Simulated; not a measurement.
## PtSe2 (layers cut from the bulk crystal): band gap by G0W0 on PBE

Wanted: the gap of PtSe2 (layers cut from the bulk crystal) with a many-body correction, and the time that it takes.

Calculated with an electronic-structure code; PBE, then G0W0 on it, plane waves, PAW.

## Step 1: The starting structure

The cell holds 3 atoms: 2 Se and 1 Pt. Its edges and angles: a = 3.724 Å, b = 3.724 Å, c = 32.300 Å, α = 90.0°, β = 90.0°, γ = 120.0°. It derives from PtSe2. Vacuum lies along c.

As a file:

```cif
data_structure
_symmetry_space_group_name_H-M 'P 1'
_symmetry_Int_Tables_number 1
_cell_length_a 3.7240
_cell_length_b 3.7240
_cell_length_c 32.3000
_cell_angle_alpha 90.000
_cell_angle_beta 90.000
_cell_angle_gamma 120.000
_cell_volume 387.93
loop_
_atom_site_label
_atom_site_type_symbol
_atom_site_fract_x
_atom_site_fract_y
_atom_site_fract_z
_atom_site_occupancy
Se1 Se 0.66667 0.33333 0.46082 1
Pt2 Pt 0.00000 0.00000 0.50000 1
Se3 Se 0.33333 0.66667 0.53918 1
```

The start is a generated structure, not a measured one. In the band run's own cell and settings the largest force is 0.07 eV/Å. Spin-orbit coupling is left out unless a step names it. The default PAW set here is soft_2. Its files were made with PBE. The Coulomb interaction is cut off across the vacuum.

## Step 2: Relaxation

The structure is relaxed first.

This step: DFT, PBE-D3(BJ), plane waves, PAW.

The input, input.yaml:

```yaml
crystal:
  lattice:
    - [3.724, 0.0, 0.0]
    - [-1.862, 3.2250786037, 0.0]
    - [0.0, 0.0, 32.3]
  atoms:
    - { symbol: Se, position: [0.66666667, 0.33333333, 0.460820429] }
    - { symbol: Pt, position: [0.0, 0.0, 0.5] }
    - { symbol: Se, position: [0.33333333, 0.66666667, 0.539179571] }
  periodic: [true, true, false]
kpoints:
  mp_grid: { grid: [6, 6, 1] }
hamiltonian:
  xc: pbe
  dispersion: d3bj
scf:
  occupations: { method: fermi_dirac, width: 0.02 }
relax:
  f_tol: 0.01
  max_steps: 100
  cell: {}
```

The run is started by

```sh
$ dft run input.yaml --threads 3 --pin off --max-ram 92160MiB --backend cuda --events-out ev --progress --plain --runs-dir out --devices 1 --max-vram 13GiB
```

Numbers of over 12 decimals in the logs are rounded to 6 here.

Output:

```text
GPUs: using 1 of 1 available (devices: 1).
Engine: dft, x86_64-unknown-linux-gnu
Pseudopotentials: kind: paw
Pseudopotential: Se, paw, valence charge 16, recommended cutoff 420 eV (normal), Se.paw
Pseudopotential: Pt, paw, valence charge 18, recommended cutoff 420 eV (normal), Pt.paw
Functional definition: PBE
  parameter kappa = 0.804
  parameter beta = 0.066725
  exchange = pbe_x(kappa = kappa, mu = beta*pi^2/3)
  correlation = pbe_c(beta = beta)
device memory: the entry about to start is reckoned to put 3.4 GiB on a device that reports 49.4 GiB free (of which the cap on the GPU budget leaves the run 13.0 GiB)
GPU FFT provider: cuFFT
GPU libraries: cuBLAS 13.8.2, cuFFT 12.4.0, cuSOLVER 12.3.4
Crystal: 3 atoms, lattice volume = 387.929 Å³
Basis set: ecut = 420 eV, 7667 PW (Γ), exchange–correlation on 50×50×432 points (8 copies of the dense FFT grid, shifted against one another)
Bands: 30, of which v1, the nominal top of the filled ones, is band 25 counted from 1 (24 counted from 0)
Symmetry: 12 space group operations
Space group: P-3m1 (ITA 164), of the structure as read, at distance tolerance 7.3e-5 Å
k-points: 7 of 36
Non-local potential: Se, projectors of the file, l = 0: 2, l = 1: 2, l = 2: 3, l = 3: 1
Non-local potential: Pt, projectors of the file, l = 0: 3, l = 1: 2, l = 2: 2, l = 3: 1
PAW form: soft (Blöchl's): semilocal exchange-correlation on the pseudo side does not see the compensation charge
PAW one-centre angular grid: Se, 590 points (default); XC on 64 Gauss nodes
PAW one-centre angular grid: Pt, 590 points (default); XC on 64 Gauss nodes
Initial density: superposition of atomic densities (neutral atoms: chi_scale 0, normalization atom), corrected by the library's trained network
Initial wavefunctions: pseudopotential atomic-orbital guess
GPU buffer pool allocated for 135000 grid points (all kernels)
GPU transforms: local potential and band sums: pruned to the plane-wave sphere, on 25×25×216
Functional: x = pbe(κ = 0.804, μ = 0.219515), c = pbe(β = 0.066725)
SCF iter   1: F=—  HF=-23463.223010 eV  |F-HF|=—  |Δ(HF+E_count)|=         —  Δρ=1.37e-3  dr2=7.09e-3  ethr=1.77e-3  ⟨swp⟩=13.3  Hψ=1335  notcnv=0
preconditioner: auto → Resta (q_TF=auto, 1.939 Å⁻¹)  ε∞=1.9  [insulator: Δε(μ)=1.734 eV  Ē_g=9.524 eV  σ=0.020 eV  W_gap=1.00  n_scr=18 (ndim 8)  ℏωp=8.8 eV  f_vac=0.807  D(μ)=0.00/eV (n_scr^D=0)  ε∞_Penn≈1.9  vacuum switching on, ρ_ref=6.6e-3 e/Å³]
SCF iter   2: F=—  HF=-23463.215924 eV  |F-HF|=—  |Δ(HF+E_count)|=   7.09e-3  Δρ=8.22e-4  dr2=4.17e-3  ethr=1.42e-5  ⟨swp⟩=4.3  Hψ=643  notcnv=0  defer=7
SCF iter   3: F=—  HF=-23463.215481 eV  |F-HF|=—  |Δ(HF+E_count)|=   4.43e-4  Δρ=4.07e-4  dr2=5.58e-4  ethr=8.34e-6  ⟨swp⟩=3.0  Hψ=347  notcnv=0  defer=7
SCF iter   4: F=—  HF=-23463.215583 eV  |F-HF|=—  |Δ(HF+E_count)|=   1.02e-4  Δρ=1.26e-4  dr2=3.99e-5  ethr=1.12e-6  ⟨swp⟩=2.9  Hψ=344  notcnv=0  defer=7
SCF iter   5: F=—  HF=-23463.215810 eV  |F-HF|=—  |Δ(HF+E_count)|=   2.27e-4  Δρ=3.65e-5  dr2=4.09e-6  ethr=7.98e-8  ⟨swp⟩=3.6  Hψ=376  notcnv=0  defer=7
SCF iter   6: F=—  HF=-23463.215815 eV  |F-HF|=—  |Δ(HF+E_count)|=   4.32e-6  Δρ=7.88e-6  dr2=5.45e-7  ethr=8.19e-9  ⟨swp⟩=3.0  Hψ=423  notcnv=0  defer=7
SCF iter   7: F=-23463.215815 eV  HF=-23463.215815 eV  |F-HF|=1.89e-8  |Δ(HF+E_count)|=   1.72e-8  Δρ=2.96e-6  dr2=7.05e-8  ethr=2.00e-10  ⟨swp⟩=7.3  Hψ=916  notcnv=0
SCF 1 converged in 7 iterations: F = -23463.215815 eV  dr2 = 7.05e-8
  greatest PAW one-centre occupation: 1.000 electrons in one spin orbital (limit 2), on the Pt atom at site 1 (counted from 0), in its partial waves of l = 0
relax step   1: F+E_penalty+E_count = -23463.21581453 eV  Δ(F+E_penalty+E_count) = +0.000e0 eV  max|allowed force component| = 5.839e-1 eV/Å  Δτ_max = 0.0000 Å  P = +1.299 N/m  Ω = 387.929 Å³  fix = [c, alpha, beta]  reactions: c +0.000 N/m  (7 SCF iters, dr2 threshold 1.00e-7 eV, accepted)
[...]
relax step   2: F+E_penalty+E_count = -23463.21765515 eV  Δ(F+E_penalty+E_count) = -1.841e-3 eV  max|allowed force component| = 5.469e-1 eV/Å  Δτ_max = 0.1105 Å  P = -1.306 N/m  Ω = 383.088 Å³  energy of the carried Pulay correction = +1.596e-4 eV  fix = [c, alpha, beta]  reactions: c -0.000 N/m  (7 SCF iters, dr2 threshold 3.00e-7 eV, accepted)
[...]
relax step   3: F+E_penalty+E_count = -23463.24497350 eV  Δ(F+E_penalty+E_count) = -2.732e-2 eV  max|allowed force component| = 2.080e-2 eV/Å  Δτ_max = 0.0527 Å  P = -0.104 N/m  Ω = 385.183 Å³  energy of the carried Pulay correction = +9.029e-5 eV  fix = [c, alpha, beta]  reactions: c -0.000 N/m  (7 SCF iters, dr2 threshold 3.00e-7 eV, accepted)
[...]
relax step   4: F+E_penalty+E_count = -23463.24503296 eV  Δ(F+E_penalty+E_count) = -5.946e-5 eV  max|allowed force component| = 1.393e-4 eV/Å  Δτ_max = 0.0012 Å  P = -0.018 N/m  Ω = 384.950 Å³  energy of the carried Pulay correction = +9.797e-5 eV  fix = [c, alpha, beta]  reactions: c -0.000 N/m  (5 SCF iters, dr2 threshold 2.70e-8 eV, accepted)
[...]
relax step   5: F+E_penalty+E_count = -23463.24492314 eV  Δ(F+E_penalty+E_count) = +1.098e-4 eV  max|allowed force component| = 1.643e-4 eV/Å  Δτ_max = 0.0000 Å  P = -0.018 N/m  Ω = 384.950 Å³  fix = [c, alpha, beta]  reactions: c -0.000 N/m  stress off target by 1.77e-2 N/m on what of the cell is left free  SCF on the basis re-selected at this cell (its energy is not comparable with the rows above)  (6 SCF iters)
basis re-selected at this cell: Δ(F+E_penalty+E_count) = +1.098e-4 eV, ΔP = -0.000 N/m vs the last step (what re-selecting the basis moved, of the pressure what is left beyond the Pulay correction that the steps carried, after the strain that the cell walked since its last selection, with what the two solves' SCF thresholds leave and, on support functions, any second-order correction that the steps lacked; it is no m [...]
SCF converged after 6 iterations
Free energy (F): -23463.244923 eV
Harris-Foulkes:  -23463.244923 eV  (|F-HF|=8.73e-11)
Internal energy: -23463.244923 eV  (E = F + TS)
E sigma→0 (E₀):  -23463.244923 eV
Fermi energy:    -4.858166 eV
--- Per-component energies (eV) ---
  E_band       = -1847.296812
  E_kinetic    = 873.332508
  E_local      = -134644.742386  (includes V_loc(G=0)·N_el)
  E_nonlocal   = -990.971071
  E_hartree    = 66633.331536
  E_xc         = -469.801897
  E_vxc        = -498.640948  (∫ρ·V_xc dr)
  E_paw        = -13277.684484  (= ΣΔE_a)
  E_vpaw       = 147.063066  (= ΣTr[D̂ρ^β])
  E_aug_tail   = -0.000982  (compensation charges beyond the density's cutoff)
  E_ewald      = 58414.186513
  E_disp       = -0.894659  (pairwise vdW)
  E_smearing   = -0.000000  (= −TS)
  E_closure    = -0.000000  (closes the sum)
  Σ components = -23463.244923   (vs F -23463.244923, Δ=0.00e0)
--- Forces (eV/Å), atoms counted from 1 ---
  atom   1  Se     0.00000000     0.00000000    -0.00016428
  atom   2  Pt     0.00000000     0.00000000     0.00000000
  atom   3  Se    -0.00000000    -0.00000000     0.00016428
  max |Σ_I F_I| component: 2.31e-18 eV/Å
--- 2D stress c σ (N/m, compression-positive) ---
       -0.017690      -0.000000      -0.000000
       -0.000000      -0.017690       0.000000
       -0.000000       0.000000      -0.000000
  P = ½ c Tr σ = -0.0177 N/m
--- Band table (eV; the first three rows and the last of 7) ---
  k-point 0: bands = [... 21 lower, -6.9596, -6.3265, -5.6690, -5.6690, -2.7000, -2.7000, -1.1530 (-1.1530°), -0.4512, ... 1 higher]
  k-point 1: bands = [... 21 lower, -7.6513, -5.9422, -5.8657, -5.7363, -4.0280, -3.0202, -0.3519 (-0.3521°), -0.0427, ... 1 higher]
  k-point 2: bands = [... 21 lower, -7.9807, -7.0673, -6.5021, -6.2755, -3.8722, -3.0718, -0.6852, 0.8231, ... 1 higher]
  k-point 6: bands = [... 21 lower, -8.1990, -7.9653, -6.6467, -6.6467, -3.8840, -3.8840, 0.3919, 2.4552, ... 1 higher]
  ° read free of the cell's end (the report's vacuum.weakly_bound_levels)
--- Relaxed structure (4 steps of the walk, 4 accepted, 1 SCFs on fresh bases) ---
  F+E_penalty+E_count = -23463.24492314 eV   max|allowed force component| = 1.643e-4 eV/Å   (the final SCF, on the basis selected at the relaxed cell)
  cell:  # Å, volume = 384.9501 Å³
    - [3.709673, 0.0, 0]
    - [-1.854837, 3.212671, 0]
    - [0, 0, 32.3]
  atoms:
    - { symbol: Se, position: [0.666667, 0.333333, 0.459068] }
    - { symbol: Pt, position: [0, 0, 0.5] }
    - { symbol: Se, position: [0.333333, 0.666667, 0.540932] }
```

The job ended after 15 s (1 × NVIDIA H100 80GB HBM3 (shared by 6 runs) with 3 threads of AMD EPYC 7R13 (Zen 3), shared host; peak memory 1 GiB).

Step by step:

```
step  energy less that of the first step (eV)  largest force component (eV/Å)  volume (Å³)
   1                                   0.0000                          0.5839       387.93
   2                                  -0.0018                          0.5469       383.09
   3                                  -0.0292                          0.0208       385.18
   4                                  -0.0292                          0.0001       384.95
  5*                                  -0.0291                          0.0002       384.95
```

Relaxation steps marked * repeat the geometry before them on a plane-wave basis chosen anew for their cell, so energy and pressure can jump there.

Forces are held to the 12 operations that the run works with; a distortion that breaks them can't arise in this run.

```csv
cell as run,before,after,change
a (Å),3.724,3.710,-0.4 %
b (Å),3.724,3.710,-0.4 %
```

The atoms that moved most (Å, along periodic axes as changes of fractional coordinates times the final cell, across vacuum about the mean position):

| atom | dx | dy | dz | length |
| --- | --- | --- | --- | --- |
| Se3 | 0.000 | 0.000 | 0.057 | 0.057 |
| Se1 | 0.000 | 0.000 | -0.057 | 0.057 |

The relaxed structure:

```xyz
3
Lattice="3.7097 0.0000 0.0000 -1.8548 3.2127 0.0000 0.0000 0.0000 32.3000" Properties=species:S:1:pos:R:3
Se    1.8548    1.0709   14.8279
Pt    0.0000    0.0000   16.1500
Se    0.0000    2.1418   17.4721
```

The program's warnings for this run: band table not solved further.

## Step 3: The PBE band structure

Levels along a band path and on the mesh show where this functional puts the band edges.

This step: DFT, PBE, plane waves, PAW.

The cell differs from the one that the last finished run ended in (c 32.300 → 28.500 Å).

The input, input.yaml:

```yaml
crystal:
  lattice:
    - [3.7096730211, 0.0, 0.0]
    - [-1.8548365106, 3.212671076, 0.0]
    - [0.0, 0.0, 28.5]
  atoms:
    - { symbol: Se, position: [0.6666666667, 0.3333333333, 0.4536101987] }
    - { symbol: Pt, position: [0.0, 0.0, 0.5] }
    - { symbol: Se, position: [0.3333333333, 0.6666666667, 0.5463898013] }
  periodic: [true, true, false]
kpoints:
  mp_grid: { grid: [6, 6, 1] }
  band_path:
    path:
      - [0, 0, 0]
      - [0.5, 0, 0]
      - [0.3333333333333, 0.3333333333333, 0]
      - [0, 0, 0]
    npoints: 10
hamiltonian:
  xc: pbe
scf:
  occupations: { method: fermi_dirac, width: 0.02 }
  n_extra_bands: 5
output:
  eigenvalues: true
  forces: true
  stress: true
  write_density: true
  write_potential: true
  elf: true
  volumetric_format: npy
```

Output:

```text
[...]
GPUs: using 1 of 1 available (devices: 1).
[...]
GPU FFT provider: cuFFT
GPU libraries: cuBLAS 13.8.2, cuFFT 12.4.0, cuSOLVER 12.3.4
Crystal: 3 atoms, lattice volume = 339.662 Å³
Basis set: ecut = 420 eV, 6671 PW (Γ), exchange–correlation on 50×50×384 points (8 copies of the dense FFT grid, shifted against one another)
Bands: 30, of which v1, the nominal top of the filled ones, is band 25 counted from 1 (24 counted from 0)
Symmetry: 12 space group operations
[...]
k-points: 7 of 36
[...]
GPU buffer pool allocated for 120000 grid points (all kernels)
[...]
SCF iter   1: F=—  HF=-23462.357925 eV  |F-HF|=—  |Δ(HF+E_count)|=         —  Δρ=1.54e-3  dr2=9.61e-3  ethr=1.77e-3  ⟨swp⟩=13.0  Hψ=1277  notcnv=0
[...]
SCF iter   7: F=-23462.350268 eV  HF=-23462.350268 eV  |F-HF|=2.67e-8  |Δ(HF+E_count)|=   8.82e-8  Δρ=3.56e-6  dr2=6.55e-8  ethr=2.00e-10  ⟨swp⟩=22.7  Hψ=2300  notcnv=0
SCF 1 converged in 7 iterations: F = -23462.350268 eV  dr2 = 6.55e-8
[...]
NSCF: frozen V_eff on 31 k-points
WARN: The input density's exchange-correlation potential varies sharply where the density is thin. Do not read a vacuum level from v_tot or v_xc, or from such a field of the output density. On a cell that repeats whose density bears no net charge and no dipole along the vacuum's axis use v_es (v_loc + v_h of the components); under efield.dipole_correction with no amplitude use v_es + v_field, which holds any external [...]
SCF converged after 7 iterations
Free energy (F): -23462.350268 eV
[...]
Internal energy: -23462.350268 eV  (E = F + TS)
E sigma→0 (E₀):  -23462.350268 eV
Fermi energy:    -4.857842 eV
[...]
--- Forces (eV/Å), atoms counted from 1 ---
  atom   1  Se     0.00000000     0.00000000    -0.07492536
  atom   2  Pt     0.00000000    -0.00000000     0.00000000
  atom   3  Se    -0.00000000    -0.00000000     0.07492536
  max |Σ_I F_I| component: 1.39e-17 eV/Å
--- 2D stress c σ (N/m, compression-positive) ---
        1.229044       0.000000       0.000000
       -0.000000       1.229044       0.000000
        0.000000       0.000000       0.000000
  P = ½ c Tr σ = 1.2290 N/m
--- Band table (eV; the first three rows and the last of 7) ---
  k-point 0: bands = [... 21 lower, -6.9592, -6.3262, -5.6687, -5.6687, -2.6996, -2.6996, -1.1525 (-1.1527°), -0.4471, ... 1 higher]
  k-point 1: bands = [... 21 lower, -7.6509, -5.9419, -5.8653, -5.7360, -4.0277, -3.0199, -0.3505 (-0.3516°), -0.0379, ... 1 higher]
  k-point 2: bands = [... 21 lower, -7.9803, -7.0669, -6.5018, -6.2752, -3.8719, -3.0714, -0.6849, 0.8240, ... 1 higher]
  k-point 6: bands = [... 21 lower, -8.1986, -7.9650, -6.6463, -6.6463, -3.8837, -3.8837, 0.3922, 2.4555, ... 1 higher]
  ° read free of the cell's end (the report's vacuum.weakly_bound_levels)
```

It took 8.6 s on 1 × NVIDIA H100 80GB HBM3 (shared by 6 runs) with 3 threads; peak memory 1 GiB; 9.9 s of CPU time.

Numbers from this step:

```
filled bands                    : 25
gap                             : 1.385 eV
valence top at                  : k = (0.033, 0.033, 0.000)
conduction bottom at            : k = (0.250, 0.000, 0.000)
least direct gap                : 1.579 eV
cell height                     : 28.5 Å
thickness between outer atoms   : 2.644 Å
ionisation potential (top face) : 5.665 eV
electron affinity (top face)    : 4.279 eV
```

Over mesh and path the gap is 1.385 eV, from k = (0.033, 0.033, 0.000) to k = (0.250, 0.000, 0.000). The least direct gap found is 1.579 eV, at k = (0.200, 0.000, 0.000). On the 6×6×1 mesh alone the same run gives 1.641 eV, so that mesh misses an edge of PBE: 1.641 − 1.385 = +0.256 eV. The program's warnings for this run: xc potential rough in thin density.

The electronic bands at the labelled points (eV, zero at the top of the highest nominally filled band):

```csv
point,band 22,band 23,band 24,band 25,band 26,band 27,band 28,band 29
Γ,-1.29,-0.66,0.00,0.00,2.97,2.97,4.51,5.22
halfway,-2.25,-0.62,-0.35,-0.29,1.39,2.55,5.52,5.95
M,-2.31,-1.96,-1.80,-1.46,2.41,2.70,4.68,6.17
halfway,-2.36,-2.32,-1.24,-0.98,1.92,2.24,5.46,7.25
K,-2.53,-2.30,-0.98,-0.98,1.78,1.78,6.06,8.12
halfway,-2.27,-0.90,-0.71,-0.09,1.74,1.85,6.22,6.22
Γ,-1.29,-0.66,0.00,0.00,2.97,2.97,4.51,5.22
```

ELF in the ca plane at fractional y = 0.000, with atoms of Pt within 0.2 Å of it. It is the smooth field of the valence electrons, not physical close to the nuclei.

Ten even steps from '0' (0.00) to '9' (0.68), each cell a mean:
```
00000000000000000001358999642100000000000000
00000000000000000012345786443210000000000000
00000000000000001346654444566542100000000000
00000000000000024788875334788875310000000000
00000000000000136899985224789997420000000000
00000000000000135899985324789986410000000000
00000000000000013567775334677764200000000000
00000000000000000124444665444321000000000000
00000000000000000012347997532100000000000000
00000000000000000001369999742100000000000000
```
Columns run along c (16.0 Å, from fractional 0.20 to 0.76 of the cell), rows up along a (3.7 Å). Atoms in or near the plane, at fractional coordinates: Pt at (0.50, 0.00).

Electrostatic potential energy in the ca plane at fractional y = 0.000, with atoms of Pt within 0.2 Å of it. With pseudopotentials it is smooth inside the atoms' cores, unlike the true potential.

Ten even steps from '0' (-45 eV) to '9' (0 eV), each cell a mean:
```
99999999999999999999960000389999999999999999
99999999999999999999983002689999999999999999
99999999999999999999987667889999999999999999
99999999999999999998888888888999999999999999
99999999999999999998788999878899999999999999
99999999999999999998888999888899999999999999
99999999999999999999888888888999999999999999
99999999999999999999986324789999999999999999
99999999999999999999971000489999999999999999
99999999999999999999850000289999999999999999
```
Columns run along c (16.0 Å, from fractional 0.20 to 0.76 of the cell; values clipped at the 3rd and 97th percentile), rows up along a (3.7 Å). Atoms in or near the plane, at fractional coordinates: Pt at (0.50, 0.00).

[end of part 1 of 2]

[Paths, hosts, dates, memory and timing lines, banners, echoed tables and standing remarks are left out of the program output.]

[Logs are printed without paths, hosts, clocks, repeated set-up lines and the standing remarks that a program may print on its own settings, such as how far it seeks lower states.]

[Runs of the session that timed out or met a known fault of the program may be left out.]

[Cells called generated may have been cut or substituted from an entry of the Crystallography Open Database or the Materials Project.]

[Hosts, paths, dates, database ids (printed as entryN), source tags and the programs' standing remarks are cut or masked in the printed files.]
